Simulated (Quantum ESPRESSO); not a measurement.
**λ and ρ(T) of NbC (Fm-3m) from pw.x, ph.x and EPW**

How strongly do phonons scatter the electrons of NbC (Fm-3m), and how dense must the meshes be?

Program: Quantum ESPRESSO 7.5. Level of theory: DFT LDA, scalar-relativistic, plane waves, PseudoDojo 0.4.1 norm-conserving pseudopotentials. Results are calculated unless marked as measured.

**Measured values to reproduce.**

For NbC (single crystal grown from Co flux), “Superconductivity and Fermi Surface Nesting in the Candidate Dirac Semimetal NbC” (2020, arxiv:2010.14259) gives, by specific heat, thermal relaxation: Sommerfeld coefficient γ (normal-state coefficient of the superconducting part, from s-wave fit) 3.01 mJ/(mol K²).

For NbC (loose commercial powder), “Superconductivity and topological aspects of the rock-salt carbides NbC and TaC” (2020, arxiv:2006.02321) gives, by magnetic susceptibility, 5 mT: superconducting transition temperature (onset of diamagnetic signal) 11.5 K.

### 1. The starting structure

Symmetry: Fm-3m, No. 225, cubic system. The conventional cell has a = 4.469 Å, b = 4.469 Å, c = 4.469 Å, α = 90.00°, β = 90.00°, γ = 90.00°. Nb has 6 C at 2.23 Å nearest. Nearest to C lie 6 Nb at 2.23 Å. Farther neighbours are not listed.

As a file:

```cif
data_structure
_symmetry_space_group_name_H-M 'P 1'
_symmetry_Int_Tables_number 1
_cell_length_a 3.1601
_cell_length_b 3.1601
_cell_length_c 3.1601
_cell_angle_alpha 60.000
_cell_angle_beta 60.000
_cell_angle_gamma 60.000
_cell_volume 22.32
loop_
_atom_site_label
_atom_site_type_symbol
_atom_site_fract_x
_atom_site_fract_y
_atom_site_fract_z
_atom_site_occupancy
Nb1 Nb 0.00000 0.00000 0.00000 1
C2 C 0.50000 0.50000 0.50000 1
```

### 2. Relaxation

The cell is relaxed under the functional used for all that follows.

File relax.in:

```
 &control
    calculation='vc-relax',
    prefix='x',
    outdir='./tmp',
    pseudo_dir='./pseudo',
    tprnfor=.true.,
    tstress=.true.,
    etot_conv_thr=1.0d-05,
    forc_conv_thr=4.0d-04,
 /
 &system
    ibrav=0,
    nat=2,
    ntyp=2,
    ecutwfc=82.0,
    occupations='smearing',
    smearing='mv',
    degauss=0.02,
 /
 &electrons
    conv_thr=1.0d-11,
 /
 &ions
 /
 &cell
    press_conv_thr=0.4,
 /
ATOMIC_SPECIES
 Nb     92.9064  Nb.upf
 C      12.0110  C.upf
CELL_PARAMETERS angstrom
     0.000000000    2.234550000    2.234550000
     2.234550000    0.000000000    2.234550000
     2.234550000    2.234550000    0.000000000
ATOMIC_POSITIONS crystal
 Nb     0.000000000   0.000000000   0.000000000
 C      0.500000000   0.500000000   0.500000000
K_POINTS automatic
 9 9 9 0 0 0
```

Started as:

```
> OMP_NUM_THREADS=1 mpirun -n 8 pw.x -nk 8 -in relax.in > relax.out
```

The program printed:

```text
Program PWSCF v.7.5

     This program is part of the open-source Quantum ESPRESSO suite
     for quantum simulation of materials; please cite
         "P. Giannozzi et al., J. Phys.:Condens. Matter 21 395502 (2009);
         "P. Giannozzi et al., J. Phys.:Condens. Matter 29 465901 (2017);
         "P. Giannozzi et al., J. Chem. Phys. 152 154105 (2020);
     in publications or presentations arising from this work. More details at

     Message from routine setup:
     using ibrav=0 with symmetry is DISCOURAGED, use correct ibrav instead

     G-vector sticks info
     --------------------
     sticks:   dense  smooth     PW     G-vecs:    dense   smooth      PW
     Sum         805     805    253                15089    15089    2637

     Using Slab Decomposition

     bravais-lattice index     =            0
     lattice parameter (alat)  =       5.9718  a.u.
     unit-cell volume          =     150.5902 (a.u.)^3
     number of atoms/cell      =            2
     number of atomic types    =            2
     number of electrons       =        17.00
     number of Kohn-Sham states=           13
     kinetic-energy cutoff     =      82.0000  Ry
     charge density cutoff     =     328.0000  Ry
     scf convergence threshold =      1.0E-11
     mixing beta               =       0.7000
     number of iterations used =            8  plain     mixing
     energy convergence thresh.=      1.0E-05
     force convergence thresh. =      4.0E-04
     press convergence thresh. =      4.0E-01
     Exchange-correlation= SLA  PW   NOGX NOGC
                           (   1   4   0   0   0   0   0)
     nstep                     =           50

     celldm(1)=   5.971782  celldm(2)=   0.000000  celldm(3)=   0.000000
     celldm(4)=   0.000000  celldm(5)=   0.000000  celldm(6)=   0.000000

     crystal axes: (cart. coord. in units of alat)
               a(1) = (   0.000000   0.707107   0.707107 )
               a(2) = (   0.707107   0.000000   0.707107 )
               a(3) = (   0.707107   0.707107   0.000000 )
[...]
estimated scf accuracy    <          3.4E-11 Ry
     estimated scf accuracy    <          4.0E-11 Ry
     number of Kohn-Sham states=           13
     number of k points=    35  Marzari-Vanderbilt smearing, width (Ry)=  0.0200
     estimated scf accuracy    <       1.03703181 Ry
     estimated scf accuracy    <       2.18175852 Ry
     estimated scf accuracy    <       0.01016914 Ry
     estimated scf accuracy    <       0.00651832 Ry
     estimated scf accuracy    <       0.00934150 Ry
     estimated scf accuracy    <       0.00152304 Ry
     estimated scf accuracy    <       0.00080847 Ry
     estimated scf accuracy    <       0.00015103 Ry
     estimated scf accuracy    <       0.00000142 Ry
     estimated scf accuracy    <       0.00000532 Ry
     estimated scf accuracy    <       0.00000025 Ry
     estimated scf accuracy    <          8.7E-10 Ry
     estimated scf accuracy    <          1.5E-09 Ry
     estimated scf accuracy    <          4.4E-12 Ry
     estimated scf accuracy    <          3.0E-12 Ry
     estimated scf accuracy    <          5.4E-13 Ry
     the Fermi energy is    19.2680 ev
!    total energy              =    -136.84955897 Ry
     estimated scf accuracy    <          9.2E-14 Ry
     convergence has been achieved in  17 iterations
          total   stress  (Ry/bohr**3)                   (kbar)     P=       -0.47
   JOB DONE.
```

Wall time 14 s (8 MPI ranks of Arm Neoverse V1, shared host); 1.8 min of CPU time.

This step gave:

* free energy: -1861.9331 eV
* pressure: -0.04700 GPa
* volume per atom: 10.86 Å³/atom

The volume ends at 10.86 Å³ an atom, -2.6 % from the start.

### 3. Ground state

Linear response needs a tightly converged ground state.

File scf.in:

```
 &control
    calculation='scf',
    prefix='x',
    outdir='./tmp',
    pseudo_dir='./pseudo',
    tprnfor=.true.,
    tstress=.true.,
 /
 &system
    ibrav=0,
    nat=2,
    ntyp=2,
    ecutwfc=82.0,
    occupations='smearing',
    smearing='mv',
    degauss=0.02,
 /
 &electrons
    conv_thr=1.0d-12,
 /
ATOMIC_SPECIES
 Nb     92.9064  Nb.upf
 C      12.0110  C.upf
CELL_PARAMETERS angstrom
     0.000000000    2.214768600    2.214768600
     2.214768600    0.000000000    2.214768600
     2.214768600    2.214768600    0.000000000
ATOMIC_POSITIONS crystal
 Nb     0.000000000   0.000000000   0.000000000
 C      0.500000000   0.500000000   0.500000000
K_POINTS automatic
 9 9 9 0 0 0
```

Started as:

```
> OMP_NUM_THREADS=1 mpirun -n 8 pw.x -nk 8 -in scf.in > scf.out
```

The program printed:

```text
[banner, memory and clock lines left out]
[...]
number of Kohn-Sham states=           13
     number of k points=    35  Marzari-Vanderbilt smearing, width (Ry)=  0.0200
     estimated scf accuracy    <       1.03199296 Ry
     estimated scf accuracy    <       2.16741530 Ry
     estimated scf accuracy    <       0.01089182 Ry
     estimated scf accuracy    <       0.00709828 Ry
     estimated scf accuracy    <       0.00878510 Ry
     estimated scf accuracy    <       0.00170115 Ry
     estimated scf accuracy    <       0.00076207 Ry
     estimated scf accuracy    <       0.00015076 Ry
     estimated scf accuracy    <       0.00000451 Ry
     estimated scf accuracy    <       0.00000200 Ry
     estimated scf accuracy    <       0.00000033 Ry
     estimated scf accuracy    <          1.8E-09 Ry
     estimated scf accuracy    <          6.6E-11 Ry
     estimated scf accuracy    <          1.2E-11 Ry
     the Fermi energy is    19.2680 ev
!    total energy              =    -136.84955897 Ry
     estimated scf accuracy    <          4.0E-13 Ry
     convergence has been achieved in  15 iterations
          total   stress  (Ry/bohr**3)                   (kbar)     P=       -0.47
```

Elapsed: 4 s, on 8 MPI ranks; 32 s of CPU time.

This step gave:

```yaml
fermi_energy: 19.27 eV
```

The Fermi level lies at 19.27 eV and the pressure is -0.047 GPa.

(Continued in part 2 of 5.)

[The logs of pw.x and epw.x are selected lines.]

[Logs are printed without paths, hosts, clocks, repeated set-up lines and the standing remarks that a program may print on its own settings, such as how far it seeks lower states.]

[Hosts, paths, dates, database ids (printed as entryN), source tags and the programs' standing remarks are cut or masked in the printed files.]
